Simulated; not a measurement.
# The self-interstitial Al_i (6-fold void) in AlN (P6_3mc) at charge +1, part 2 of 2

Wanted: the geometry of Al_i (6-fold void) at charge +1 in AlN (P6_3mc), and the states that it brings. We take a cell of 72 host atoms with 1 Al put in.

Plane-wave PAW DFT, r2SCAN; relaxation and single points of a defect supercell at fixed charge in a uniform background.

So far: The starting structure; Geometry, r2SCAN.

## (3) Single point

Level of this step: plane-wave PAW DFT, r2SCAN; single point of a charged defect supercell on the structure relaxed with r2SCAN; PAW set soft_1.

The relaxed structure is kept and the sampling changed to a 2×2×2 shifted mesh. This run also reports how far each state near the gap is spread.

The sampling is now a 2×2×2 shifted mesh.

File qp1.point/input.yaml:

```yaml
crystal:
  checkpoint: "../qp1.relax.run"
  host: checkpoint
total_charge: 1
basis:
  ecutwfc: 500
  xc_grid: 2
hamiltonian:
  xc: r2scan
  pseudopotentials: { kind: paw, paw: { folder: soft_1 } }
kpoints:
  mp_grid: { grid: [2, 2, 2], shift: [0.5, 0.5, 0.5] }
scf:
  occupations: { method: fermi_dirac, width: 0.01 }
  max_iter: 80
output:
  forces: true
  eigenvalues: true
  charged_corrections:
    epsilon: [4.49, 4.49, 4.72]
    static_epsilon: [8.15, 8.15, 9.65]
    defect_position: [0.768304, 0.717485, 0.095]
  eigenstates: { localisation: true }
  populations: true
  band_densities: [{ bands: [v1, v1] }, { bands: [c1, c1] }]
  write_density: true
  write_potential: true
  volumetric_format: npy
  elf: true
checkpoint:
  read: "../qp1.relax.run"
  write: "../qp1.point.run"
  compress: false
  write_wavefunctions: false
  write_every: 100000
```

Launch:

```console
dft run input.yaml --threads 4 --pin off --max-ram 7536MiB --backend cpu --events-out ev --progress --plain --runs-dir out
```

Numbers of over 12 decimals in the logs are rounded to 6 here.

The program printed:

```text
[...]
crystal.checkpoint: the structure is that of <dir>, a `relax` run, at its step 16: its result, under r2scan at a charge of 1 e; 73 atoms read, 0 with a starting moment; crystal.structure_sha256 for this input is
[...]
Crystal: 73 atoms, lattice volume = 748.907 Å³
Basis set: ecut = 500 eV, 18913 PW (Γ), exchange–correlation on 144×144×150 points (8 copies of the dense FFT grid, shifted against one another)
Bands: 218, of which v1, the nominal top of the filled ones, is band 145 counted from 1 (144 counted from 0)
Symmetry: 1 space group operations
[...]
k-points: 4 of 8 (time reversal used)
[...]
SCF iter   6: F=-33967.440235 eV  HF=-33967.440235 eV  |F-HF|=1.22e-8  |Δ(HF+E_count)|=   2.88e-7  Δρ=2.89e-6  dr2=4.55e-8  dr2_τ=5.60e-9  ethr=3.45e-11  ⟨swp⟩=13.0  Hψ=5840  notcnv=0
SCF 1 converged in 6 iterations: F = -33967.440235 eV  dr2 = 4.55e-8
[...]
SCF converged after 6 iterations
Free energy (F): -33967.440235 eV
[...]
Internal energy: -33967.440235 eV  (E = F + TS)
E sigma→0 (E₀):  -33967.440235 eV
Fermi energy:    11.283831 eV
[...]
--- Forces (eV/Å), atoms counted from 1 ---
  atom   1  Al     0.02906743    -0.02441350    -0.01651303
  atom   2  Al    -0.02805977     0.01550046    -0.01755127
  [... 33 atoms left out ...]
  atom  36  N      0.00668467     0.04054445    -0.02160541
  [... 1 atom left out ...]
  atom  38  Al    -0.03860651     0.00059467    -0.03429008
  atom  39  N      0.03815712     0.01044288     0.03483495
  [... 20 atoms left out ...]
  atom  60  N     -0.05775433     0.03980413     0.03442373
  [... 1 atom left out ...]
  atom  62  Al    -0.01834431     0.00514615    -0.03380156
  [... 2 atoms left out ...]
  atom  65  Al     0.02629813    -0.03499145    -0.02785759
  [... 2 atoms left out ...]
  atom  68  N     -0.03877556     0.01437086     0.06567653
  [... 1 atom left out ...]
  atom  70  Al     0.00115600     0.05149923    -0.03216893
  atom  71  N      0.02091026    -0.03326617    -0.00232954
  [... 1 atom left out ...]
  atom  73  Al    -0.00257527    -0.05077843     0.00685592
  max |Σ_I F_I| component: 9.14e-3 eV/Å
[...]
F Makov-Payne    = n/a  (the rows are of the electrons' constant alone; dft place-levels tells what screens the charge)
[...]
--- Band table (eV) ---
[...]
[... further k-points left out ...]
--- Löwdin populations: 73 sites ---
  site symbol       q [e]
     0     Al      1.8554
     1     Al      1.8515
  [... 33 atoms left out ...]
    35      N      5.9972
  [... 1 atom left out ...]
    37     Al      1.8880
    38      N      6.0535
  [... 20 atoms left out ...]
    59      N      5.9963
  [... 1 atom left out ...]
    61     Al      1.8873
  [... 2 atoms left out ...]
    64     Al      1.8482
  [... 2 atoms left out ...]
    67      N      6.0375
  [... 1 atom left out ...]
    69     Al      2.0154
    70      N      6.0800
  [... 1 atom left out ...]
    72     Al      2.4337
  spilling = 0.008778 (of n_electrons = 290.000000)
--- Band densities, each state counted as filled ---
  window                                       electrons  max residual (eV)  cut levels
  bands: [v1, v1]                               2.000000             2.4e-9           0
  bands: [c1, c1]                               2.000000             6.7e-5           0
```

Wall time 2.7 min (4 threads of Arm Neoverse N1, shared host); peak memory 3.9 GiB.

The column dr2 measures how far the density is from self-consistency, as an energy; F and HF (Harris–Foulkes) agree once it is small.

Under r2SCAN at a 2×2×2 shifted mesh the largest force component on this structure is 0.07 eV/Å.

States next to the filling edge at the first k-point, on the run's own zero (eigenstates.tsv). The participation number counts the atoms that a state is spread over, of 73; bands count from 0.

```
spin  band  energy (eV)  occupation  participation  largest share on  share
both   139        6.639        2.00           20.8               N72   0.15
both   140        6.737        2.00           37.2               N24   0.05
both   141        6.807        2.00           31.5               N71   0.09
both   142        6.824        2.00           29.7               N48   0.09
both   143        6.979        2.00           25.4               N68   0.12
both   144       10.158        2.00            8.2              Al73   0.26
both   145       12.449        0.00           26.9              Al73   0.11
both   146       12.715        0.00           33.6              Al73   0.08
both   147       12.981        0.00           48.6              Al65   0.05
both   148       13.108        0.00           56.1              Al41   0.04
both   149       13.264        0.00           48.4              Al41   0.07
```

Under r2SCAN at the first k-point of a 2×2×2 shifted mesh, the highest filled state is spread over 8 of 73 atoms, and the lowest empty one, 2.29 eV above it, is spread over 27 of 73 atoms.

Valence electrons by atom (Löwdin), nearest atoms first, with the excess over far atoms of the same element, which can also hold differences between inequivalent host sites (the log counts sites from 0):

```
atom  distance from the centre (Å)  electrons  excess
Al73                          0.81      2.434   0.583
 N60                          1.75      5.996  -0.072
Al62                          1.91      1.887   0.037
Al70                          2.08      2.015   0.165
 N68                          2.12      6.037  -0.031
 N71                          2.13      6.080   0.012
Al65                          2.17      1.848  -0.002
 N36                          2.69      5.997  -0.071
```

Smooth density of the highest filled band in the bc plane at fractional x = 0.768, through the centre, with atoms of Al and N within 0.45 Å of it.

Ten steps, logarithmic in the rise over the least value, from '0' (0.00 Å⁻³) to '9' (0.21 Å⁻³), each cell a mean:
```
00000000000000002345664320
00000000000000000011211100
00000000000000011112111111
00000000000000000011111100
00000000000000000000000000
00000000000000000000000000
00000000000000100000001100
00000000000000000000000000
00000000000000000000000000
00000000000000000000000000
00000000000000000000000000
00000000000000000000000000
00000000000000000000000000
00000000000000000000012220
00000000000000000000134432
10000000000111100000145653
10000000001233210000147863
00000000002334410000147841
00000010001234544211379963
10000010000012685211257753
00000000000003663355553210
00000000000012214678887531
00000000000011036789998752
00000000000000025678998742
```
Columns run along b (9.3 Å), rows up along c (10.0 Å). Atoms in or near the plane, at fractional coordinates: Al at (0.22, 0.50), N at (0.22, 0.19), Al at (0.22, 0.00), N at (0.22, 0.69), Al at (0.55, 0.50), N at (0.57, 0.19), Al at (0.56, 0.98), N at (0.55, 0.69), Al at (0.89, 0.50), N at (0.88, 0.25), Al at (0.87, 0.94), N at (0.89, 0.69).

Smooth density of the lowest empty band in the bc plane at fractional x = 0.768, through the centre, with atoms of Al and N within 0.45 Å of it.

Ten steps, logarithmic in the rise over the least value, from '_' (0.00 Å⁻³) to '@' (0.16 Å⁻³), each cell a mean:
```
..____________________________::==++==::..--======--
________________________________..::::..____::....__
________....________________..__________............
______......______________________________..........
____....____________________________________________
________......______________________________________
________::----::____________....__________..::::..__
________..----::__________..::::..________..----::__
________..::::..__________......____________::::..__
______________..........____________________________
..____..______..::........______________....______..
______..______........__________________....________
____________________________________________________
__________________________......________..::----::..
....______________........::::....____..::--====--::
::....________....::::::::::::....__..::::--====--::
::::..________..::------::::....__......::::====::::
......______....::------::..::::....::....==****++::
__....__..::--::..::--::::==++==--::::::::**@@@@##--
..::::__::----::....::..--++##**==--------==####==..
----::..__::::____......::==++==::::--========------
==--::..____________..........::========**######**++
==--::..______________......::++****==--++##%%%%##**
--....________________........==****++::==**##%%##**
```
Columns run along b (9.3 Å), rows up along c (10.0 Å). Atoms in or near the plane, at fractional coordinates: Al at (0.22, 0.50), N at (0.22, 0.19), Al at (0.22, 0.00), N at (0.22, 0.69), Al at (0.55, 0.50), N at (0.57, 0.19), Al at (0.56, 0.98), N at (0.55, 0.69), Al at (0.89, 0.50), N at (0.88, 0.25), Al at (0.87, 0.94), N at (0.89, 0.69).

ELF in the bc plane at fractional x = 0.768, through the centre, with atoms of Al and N within 0.45 Å of it. It is the smooth field of the valence electrons, not physical close to the nuclei.

Ten even steps from '_' (0.02) to '@' (0.91), each cell a mean:
```
######++..____::**######--______..--------..____..**
######++::____::++**##**==______::======--______..**
++**++--..____..--++++==::..____::==++++==..____..==
::--::..________..::::::..______..::----::..::::....
......::--====--::......--====--::......::--++++==::
--..--**%%%%%%%%**::..++##%%%%%%##==....++##%%%%%%##
++..==%%%%++++%%%%--::##%%##==##%%**::--##%%**==%%%%
++..==%%%%--==%%##--..**%%++::**%%**::--##%%==--##%%
--__::**%%%%%%%%**::..++%%%%%%%%##==....++%%%%%%%%##
..__..--##@@@@##--____::**%%@@%%++..____::**%%%%##==
..::......::::............::::......::::....::::::..
++**++--________--++++==..______..++****==..______::
######++..____..**######--______--**####**::______==
******++::____::++**##**==..____--++**++==..____..--
--====--..____..--++++==::..____..::--::....::::....
....::..________..::--::..__________....::++####++::
::__..::======--::......::======--::..::**%%%%%%%%**
++..--##%%%%%%##**--..--**%%%%%%##++::==##%%----%%%%
==..++%%%%++**%%%%==..++%%%%==++%%##====%%%%++++%%%%
::..++%%%%--==%%##==..==%%%%--==%%##--::++%%%%%%%%**
____--##%%%%%%%%**::__::**%%%%%%%%**::__::========::
____..==##@@%%**--____..--##%%%%++====++****++--..__
..::....::::::......::....::----==++##@@@@@@@@++::..
++++++--________--++++++::______..--++**%%%%**::..==
```
Columns run along b (9.3 Å), rows up along c (10.0 Å). Atoms in or near the plane, at fractional coordinates: Al at (0.22, 0.50), N at (0.22, 0.19), Al at (0.22, 0.00), N at (0.22, 0.69), Al at (0.55, 0.50), N at (0.57, 0.19), Al at (0.56, 0.98), N at (0.55, 0.69), Al at (0.89, 0.50), N at (0.88, 0.25), Al at (0.87, 0.94), N at (0.89, 0.69).

From the caveats of place-levels on the r2SCAN run of this state at a 2×2×2 shifted mesh, each cut to its opening words:

- charge +1: it parts from the run at its places by a charge that spreads by about 1.9 Å along one vector (1.4 Å or more is wide), by its potential at epsilon [4.49, 4.49, [...]
- charge +1: the far atoms show a dipole or second moment of the defect's charge, for which the correction takes or leaves out 0.085 eV: further moments aren't read, and [...]

## (4) What came out

```
charge                                                                 : +1
total moment                                                           : none, the run has no spin polarisation
energy gained in the first finished relaxation of this state as set up : 13.16 eV, from the start as set up
largest displacement from the places given at the start                : 0.81 Å
neighbours of Al73                                                     : N 1.83, N 1.93, N 1.93, Al 2.35, Al 2.36, Al 2.36 Å
highest filled state at the first k-point                              : spread over 8 of 73 atoms
lowest empty state at the first k-point                                : 2.29 eV above it, spread over 27 of 73 atoms
```

At charge +1 the cell relaxes by 13.16 eV from its start (a figure that depends in part on that start) in its first finished relaxation; after the last one (r2SCAN) atoms stand up to 0.81 Å from the places given at the start; at the first k-point the highest filled state is spread over 8 of 73 atoms and the lowest empty one lies 2.29 eV above it. place-levels (r2SCAN) holds charge +1 at 0 μB, and puts (+2/+1) at 3.12 eV and (+1/0) at 4.45 eV above the valence top, with a gap of 4.88 eV. The energy fell by 13.157 eV from the randomly displaced start; against the sites as typed, Al73 ends farthest off, by 0.81 Å, once the mean shift is taken out. Al73 ends 0.81 Å from where it was put, so the defect's name tells the start alone. Against a neutral run at the same places, place-levels reads the difference in charge as wide (1.93 Å where it is widest against the cell, wide from 1.40 Å); the carrier so read can be that of either run. Limits: r2SCAN makes the gap too small and tends to spread out bound carriers.

[Logs are printed without paths, hosts, clocks, repeated set-up lines and the standing remarks that a program may print on its own settings, such as how far it seeks lower states.]

[Hosts, paths, dates, database ids (printed as entryN), source tags and the programs' standing remarks are cut or masked in the printed files.]

[A defect's name tells the site on which it was built; relaxed atoms can leave that site.]

[For some hosts the program warned that the k-mesh of the response run may be too coarse for force constants and the static dielectric constant; such warnings are not shown here.]
